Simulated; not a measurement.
# How settings change the result for void in InAgP2S6 (60 atoms), part 3 of 3

One fixed geometry of void in InAgP2S6 (60 atoms) is solved on a ladder of settings.

Kohn-Sham DFT, PBE, PAW (set soft_2), plane waves.

The cell: 6 In, 6 Ag, 12 P and 36 S. The main run has no spin polarisation. Sampling is at Γ alone, for a cell whose shortest periodic width is 11 Å.

So far. Step 3 (Spin polarised): Forces differ from the reference by 48 meV/Å r.m.s., 7.7 % of their size; the energy by -3.5 meV/atom and the pressure by +0.028 GPa. It took 3.3 min and 40 cycles; the reference's time can't be set against it, since the two runs asked for unlike analyses. With spin the free energy lies 3.5 meV/atom lower, so the unpolarised reference isn't the lowest state found. Step 4 (Functional HSE06): The SCF had stalled; other mixing or a wider smearing would be the next things to try.

## Step 6: What the reference run shows

The comparisons rest on this run, so its electronic structure is set out here.

Neighbours are counted within 2.48 Å (S-P), 3.23 Å (S-Ag), 3.08 Å (S-In), 2.42 Å (P-P).

Length of the force by element and coordination:

| element | coordination | atoms | mean length of the force (eV/Å) | spread | least | most |
| --- | --- | --- | --- | --- | --- | --- |
| Ag | all | 6 | 0.597 | 0.115 | 0.473 | 0.753 |
| Ag | 4 | 4 | 0.519 | 0.0423 | 0.473 | 0.569 |
| Ag | 6 | 2 | 0.752 | 0.0014 | 0.751 | 0.753 |
| In | all | 6 | 1.18 | 0.278 | 0.686 | 1.52 |
| P | all | 12 | 1.35 | 0.606 | 0.456 | 2.77 |
| P | 2 | 2 | 0.742 | 0.285 | 0.456 | 1.03 |
| P | 3 | 4 | 1.49 | 0.207 | 1.30 | 1.82 |
| P | 4 | 6 | 1.46 | 0.729 | 0.567 | 2.77 |
| S | all | 36 | 0.862 | 0.423 | 0.26 | 1.78 |
| S | 1 | 2 | 1.63 | 0.144 | 1.49 | 1.78 |
| S | 2 | 14 | 1.00 | 0.505 | 0.26 | 1.78 |
| S | 3 | 20 | 0.686 | 0.195 | 0.406 | 1.12 |

Intrinsic-atomic-orbital charges by element and coordination:

| element | coordination | atoms | mean charge (e) | spread | least | most |
| --- | --- | --- | --- | --- | --- | --- |
| Ag | all | 6 | 0.578 | 0.0428 | 0.531 | 0.639 |
| Ag | 4 | 4 | 0.548 | 0.011 | 0.531 | 0.558 |
| Ag | 6 | 2 | 0.637 | 0.0023 | 0.635 | 0.639 |
| In | all | 6 | 0.369 | 0.0322 | 0.319 | 0.413 |
| P | all | 12 | 0.571 | 0.245 | -0.0244 | 0.738 |
| P | 2 | 2 | 0.0315 | 0.0559 | -0.0244 | 0.0874 |
| P | 3 | 4 | 0.644 | 0.026 | 0.616 | 0.673 |
| P | 4 | 6 | 0.703 | 0.0228 | 0.670 | 0.738 |
| S | all | 36 | -0.348 | 0.0805 | -0.512 | -0.153 |
| S | 1 | 2 | -0.377 | 0.0935 | -0.471 | -0.284 |
| S | 2 | 14 | -0.391 | 0.0825 | -0.512 | -0.290 |
| S | 3 | 20 | -0.315 | 0.0594 | -0.385 | -0.153 |

Density of states as counts of states in windows of 1 eV (from the Fermi level), total and the larger projections:

| from (eV) | to (eV) | total | S p | Ag d | P p | S s |
| --- | --- | --- | --- | --- | --- | --- |
| -10 | -9 | 4.9 | 0.5 | 0.0 | 0.9 | 1.9 |
| -9 | -8 | 11.1 | 3.3 | 0.1 | 0.3 | 4.0 |
| -8 | -7 | 6.9 | 2.3 | 0.1 | 0.9 | 1.7 |
| -7 | -6 | 11.8 | 5.5 | 0.2 | 2.9 | 0.8 |
| -6 | -5 | 27.9 | 14.9 | 1.2 | 6.8 | 2.3 |
| -5 | -4 | 32.7 | 15.9 | 6.3 | 5.9 | 1.9 |
| -4 | -3 | 68.5 | 19.9 | 40.5 | 3.3 | 1.3 |
| -3 | -2 | 46.3 | 32.6 | 6.1 | 2.7 | 1.0 |
| -2 | -1 | 41.2 | 33.4 | 2.8 | 1.9 | 0.4 |
| -1 | 0 | 35.6 | 29.8 | 1.8 | 2.1 | 0.2 |
| 0 | 1 | 12.6 | 7.1 | 0.3 | 2.4 | 0.2 |
| 1 | 2 | 9.4 | 4.1 | 0.1 | 0.6 | 0.2 |
| 2 | 3 | 25.8 | 8.8 | 0.1 | 4.0 | 1.1 |
| 3 | 4 | 32.0 | 9.6 | 0.1 | 8.6 | 1.5 |

The curve was stored every 0.10 eV, coarse against its broadening of 0.08 eV, so these counts are rough.

Between -26 and -10 eV lie 135 more states.

The stored curve holds about 422 of the 468 electrons; the rest, give or take the few that broadening carries across the Fermi level, lie in deeper levels below its range.

The levels nearest the highest filled one (over half full), pooled over k-points and spins:

| level less the highest filled one (eV) | occupation |
| --- | --- |
| -0.430 | 2 |
| -0.412 | 2 |
| -0.293 | 2 |
| -0.180 | 2 |
| -0.0131 | 1.72 |
| 0 | 1.27 |
| 0.0062 | 0.995 |
| 0.0506 | 0.012 |
| 0.176 | 0 |
| 0.239 | 0 |
| 0.507 | 0 |
| 0.575 | 0 |

Valence density in the ac plane at fractional y = 0.503, through the centre, with atoms of S and In within 0.45 Å of it. It is the smooth field of the valence electrons, not physical close to the nuclei.

Ten steps, logarithmic in the rise over the least value, from '0' (0 e/Å³) to '9' (10 e/Å³), each cell a mean:
```
00012332100000000000012221100000000
00134554310000000000234444210000000
11245445421000110001345345321001111
22235555421000000001245454311001122
65333333210000000000123333210001246
98532111100000000000001111000001369
98521000000000000000000000000001368
54211000000000000000000000000000134
11111000000000000000000000000000011
00110000000000000000000000000000000
00000000000000000000000000000000000
00000000000000000000000000000000000
00000000000000000000000000000000000
00000000000000000000000000000000000
00000000000000000000000000000001111
22100000000000000000000000000001122
65310000000000000000000000000001246
98631000011000000000000000000011369
98521000112221100000000000112222368
54311001134444210000000001234444334
11111001245445421000000001345455321
00110001245545421000000001345454310
00000000123443210000000000134443100
00000000011111000000000000011111000
```
Columns run along a (12.4 Å), rows up along c (13.0 Å). Atoms in or near the plane, at fractional coordinates: S at (0.33, 0.12), In at (0.00, 0.25), In at (0.00, 0.75), S at (0.17, 0.88), S at (0.83, 0.12), S at (0.67, 0.88).

Electrostatic potential energy in the ac plane at fractional y = 0.503, through the centre, with atoms of S and In within 0.45 Å of it. With pseudopotentials it is smooth inside the atoms' cores, unlike the true potential.

Ten even steps from '0' (-33 eV) to '9' (10 eV), each cell a mean:
```
99999889999999999999999889999999999
99985224799999999999973236999999999
99861110589999999999840102899999999
78873002799999999999961004899999988
13688778999999999999997678999998742
00278999999999999999999999999998510
00378999999999999999999999999998510
35789999999999999999999999999998864
88899999999999999999999999999999988
99999999999999999999999999999999999
99999999999999999999999999999999999
99999999999999999999999999999999999
99999999999999999999999999999999999
99999999999999999999999999999999999
99999999999999999999999999999999999
78899999999999999999999999999999988
12578999999999999999999999999999752
00168999999999999999999999999998510
00278999999999999999999999999888620
35789999987447899999999999975457764
88899999961001699999999999840003788
99999999972001699999999999840003899
99999999997557899999999999986568999
99999999999999999999999999999999999
```
Columns run along a (12.4 Å; values clipped at the 3rd and 97th percentile), rows up along c (13.0 Å). Atoms in or near the plane, at fractional coordinates: S at (0.33, 0.12), In at (0.00, 0.25), In at (0.00, 0.75), S at (0.17, 0.88), S at (0.83, 0.12), S at (0.67, 0.88).

Mean intrinsic-atomic-orbital charges: Ag +0.58, In +0.37, P +0.57, S -0.35 e. Within 0.4 eV of the Fermi level the largest share is S p (72 % of the projected weight).

## Step 7: Local order

These statistics describe the geometry on which the runs were made.

Density 2.77 g/cm³, 28.59 Å³ an atom.

g(r), total and by pair (bins of 0.2 Å):

| r (Å) | total | S-S | S-P | S-Ag | S-In | P-P | P-Ag |
| --- | --- | --- | --- | --- | --- | --- | --- |
| 1.90 | 0.29 | 0.00 | 1.22 | 0.00 | 0.00 | 0.00 | 0.00 |
| 2.10 | 2.63 | 0.00 | 10.95 | 0.00 | 0.00 | 0.00 | 0.00 |
| 2.30 | 0.31 | 0.00 | 0.00 | 0.00 | 0.00 | 7.65 | 0.00 |
| 2.50 | 0.06 | 0.00 | 0.00 | 0.00 | 0.48 | 0.00 | 0.00 |
| 2.70 | 2.52 | 0.00 | 0.00 | 7.89 | 13.05 | 0.00 | 0.00 |
| 2.90 | 0.43 | 0.00 | 0.00 | 3.56 | 0.00 | 0.00 | 0.00 |
| 3.10 | 0.00 | 0.00 | 0.00 | 0.00 | 0.00 | 0.00 | 0.00 |
| 3.30 | 1.10 | 2.23 | 1.25 | 0.00 | 0.00 | 0.00 | 0.00 |
| 3.50 | 1.96 | 3.08 | 2.02 | 0.00 | 0.00 | 0.00 | 0.00 |
| 3.70 | 3.16 | 4.52 | 0.00 | 0.00 | 0.00 | 0.00 | 17.68 |
| 3.90 | 0.94 | 2.55 | 0.00 | 0.00 | 0.00 | 0.00 | 0.65 |
| 4.10 | 0.41 | 1.15 | 0.00 | 0.00 | 0.00 | 0.00 | 0.00 |
| 4.30 | 1.77 | 0.00 | 5.17 | 4.39 | 0.00 | 0.00 | 0.00 |
| 4.50 | 0.57 | 0.00 | 0.00 | 0.00 | 4.71 | 0.00 | 0.00 |
| 4.70 | 0.00 | 0.00 | 0.00 | 0.00 | 0.00 | 0.00 | 0.00 |
| 4.90 | 0.00 | 0.00 | 0.00 | 0.00 | 0.00 | 0.00 | 0.00 |
| 5.10 | 1.62 | 2.02 | 1.48 | 2.73 | 1.77 | 0.00 | 0.00 |
| 5.30 | 0.94 | 0.80 | 1.15 | 0.57 | 1.74 | 0.00 | 2.31 |
| 5.50 | 1.33 | 0.38 | 2.95 | 0.31 | 1.83 | 4.62 | 0.96 |
| 5.70 | 0.82 | 0.03 | 0.55 | 4.88 | 0.79 | 0.00 | 0.00 |
| 5.90 | 0.27 | 0.03 | 0.00 | 0.09 | 2.03 | 0.00 | 0.00 |
| 6.10 | 1.69 | 2.92 | 1.20 | 0.00 | 0.00 | 4.25 | 0.00 |
| 6.30 | 1.62 | 1.69 | 1.77 | 1.09 | 2.28 | 2.69 | 0.00 |
| 6.50 | 1.85 | 2.37 | 1.55 | 0.92 | 0.08 | 4.84 | 0.00 |
| 6.70 | 0.17 | 0.00 | 0.65 | 0.00 | 0.00 | 0.43 | 0.00 |
| 6.90 | 0.24 | 0.66 | 0.00 | 0.00 | 0.00 | 0.00 | 0.00 |
| 7.10 | 0.73 | 0.37 | 0.75 | 0.86 | 1.36 | 0.00 | 0.73 |
| 7.30 | 2.09 | 2.21 | 1.23 | 2.31 | 1.34 | 1.75 | 4.16 |

Bonds by pair of elements; cutoffs follow the first minimum of g(r), held within bounds set by covalent radii, and pairs that aren't listed don't count as bonded:

| pair A-B | cutoff (Å) | bonds | mean length (Å) | spread (Å) | shortest (Å) | B about A | A about B |
| --- | --- | --- | --- | --- | --- | --- | --- |
| S-P | 2.48 | 32 | 2.04 | 0.029 | 1.98 | 0.889 | 2.67 |
| S-Ag | 3.23 | 28 | 2.78 | 0.038 | 2.69 | 0.778 | 4.67 |
| S-In | 3.08 | 30 | 2.65 | 0.025 | 2.60 | 0.833 | 5 |
| P-P | 2.42 | 4 | 2.21 | 0.013 | 2.2 | 0.667 | 0.667 |

How many atoms have how many bonded neighbours:

| element | mean | 1 | 2 | 3 | 4 | 5 | 6 |
| --- | --- | --- | --- | --- | --- | --- | --- |
| Ag | 4.67 | 0 | 0 | 0 | 4 | 0 | 2 |
| In | 5 | 0 | 0 | 0 | 0 | 6 | 0 |
| P | 3.33 | 0 | 2 | 4 | 6 | 0 | 0 |
| S | 2.5 | 2 | 14 | 20 | 0 | 0 | 0 |

Rings of the network by King's shortest-path rule, up to 12 atoms, one path for each pair of neighbours; H, halogens, alkali and alkaline-earth atoms are left out, and the last column divides by all other atoms, bonded or not:

| ring size (atoms) | rings | per network atom |
| --- | --- | --- |
| 4 | 10 | 0.167 |
| 5 | 14 | 0.233 |
| 6 | 24 | 0.4 |
| 7 | 4 | 0.067 |
| 8 | 24 | 0.4 |
| 9 | 2 | 0.033 |
| 10 | 11 | 0.183 |
| 12 | 1 | 0.017 |

By these cutoffs 67 % of Ag atoms have 4, all In atoms have 5, 50 % of P atoms have 4 and 56 % of S atoms have 3 bonded neighbours. Rings of 6 and 8 atoms are the most common (27 % each of those counted); sizes run from 4 to 12, where the search stops.

The surroundings of the centre named in the set-up, nearest first, numbered as they follow in the input and with coordinates relative to it.

| atom | x | y | z | distance (Å) | bonds | intrinsic-atomic-orbital charge (e) | Fx | Fy | Fz (eV/Å) |
| --- | --- | --- | --- | --- | --- | --- | --- | --- | --- |
| P23 | -3.22 | 1.75 | 2.07 | 4.21 | 2 | 0.09 | 1.01 | 0.10 | -0.15 |
| P6 | -3.20 | -1.77 | -2.20 | 4.27 | 2 | -0.02 | -0.09 | -0.39 | 0.23 |
| Ag50 | 3.00 | 1.76 | -3.29 | 4.79 | 4 | 0.56 | 0.06 | 0.00 | -0.47 |
| Ag3 | -0.09 | -3.59 | -3.31 | 4.88 | 4 | 0.55 | -0.06 | 0.06 | -0.47 |
| Ag18 | -3.20 | 1.80 | -3.26 | 4.91 | 4 | 0.53 | 0.04 | -0.25 | -0.51 |
| Ag4 | -3.27 | -1.86 | 3.16 | 4.91 | 4 | 0.56 | -0.05 | 0.15 | 0.53 |
| S58 | 1.93 | 0.10 | 4.82 | 5.20 | 1 | -0.28 | 0.77 | 1.32 | -0.91 |
| S32 | -1.25 | 1.64 | 4.82 | 5.24 | 1 | -0.47 | -1.34 | 0.30 | -0.57 |
| S12 | -1.00 | -1.86 | 4.84 | 5.28 | 2 | -0.34 | 0.09 | -0.74 | -1.23 |
| S42 | 1.01 | -1.74 | -4.99 | 5.38 | 2 | -0.38 | 1.25 | -0.11 | 1.26 |
| S53 | 0.75 | 1.79 | -5.02 | 5.38 | 2 | -0.33 | 0.02 | 0.80 | 1.09 |
| S60 | 3.87 | 3.51 | 1.45 | 5.42 | 2 | -0.51 | 0.30 | 0.40 | 1.45 |
| S9 | -2.15 | -0.15 | -5.02 | 5.46 | 2 | -0.49 | -0.52 | -0.40 | 0.68 |

The column of bonds counts only the pairs S-P within 2.48 Å, S-Ag within 3.23 Å, S-In within 3.08 Å, P-P within 2.42 Å; other neighbours, such as metal atoms beside each other in a compound, aren't counted, and periodic images can show an atom twice.

## Step 8: Results

- free energy per atom: -2011.2367 eV/atom
- density: 2.771 g/cm³
- pressure: -0.4877 GPa
- r.m.s. force component: 0.6257 eV/Å
- wall time of the 3 DFT runs: 75 min

**Reading.** Changes of model move the forces as follows: spin polarised (7.7 %). No finished run tests a higher cutoff or a denser k-mesh on its own, so convergence there is open, and in a cell without a clear gap sampling can be the largest error.

In the run with spin polarised: the cell holds a total moment of 3.21 μB. In the reference run: 3 levels are partly filled, by over 2 % (at Γ alone): no clear gap opens at this level. Levels of broken or missing bonds inside a gap of the host would look the same. With the cutoffs above, 67 % of Ag atoms have 4, all In atoms have 5, 50 % of P atoms have 4 and 56 % of S atoms have 3 bonded neighbours.

Caveats: The geometry was built by rule, was displaced at random and isn't relaxed at this level: its force components are 0.63 eV/Å r.m.s.

Wall times in the study that this comes from, which may hold more runs than are used here (SCF and DOS, InAgP2S6, 60 atoms, k-mesh 1×1×1, cutoff 420 eV), all on 4 threads of Arm Neoverse N1, shared host:

| level | wall time |
| --- | --- |
| PBE | 87 s |
| PBE, spin-polarised | 3.3 min |

[Logs are printed without paths, hosts, clocks, repeated set-up lines and the standing remarks that a program may print on its own settings, such as how far it seeks lower states.]

[Hosts, paths, dates, database ids (printed as entryN), source tags and the programs' standing remarks are cut or masked in the printed files.]
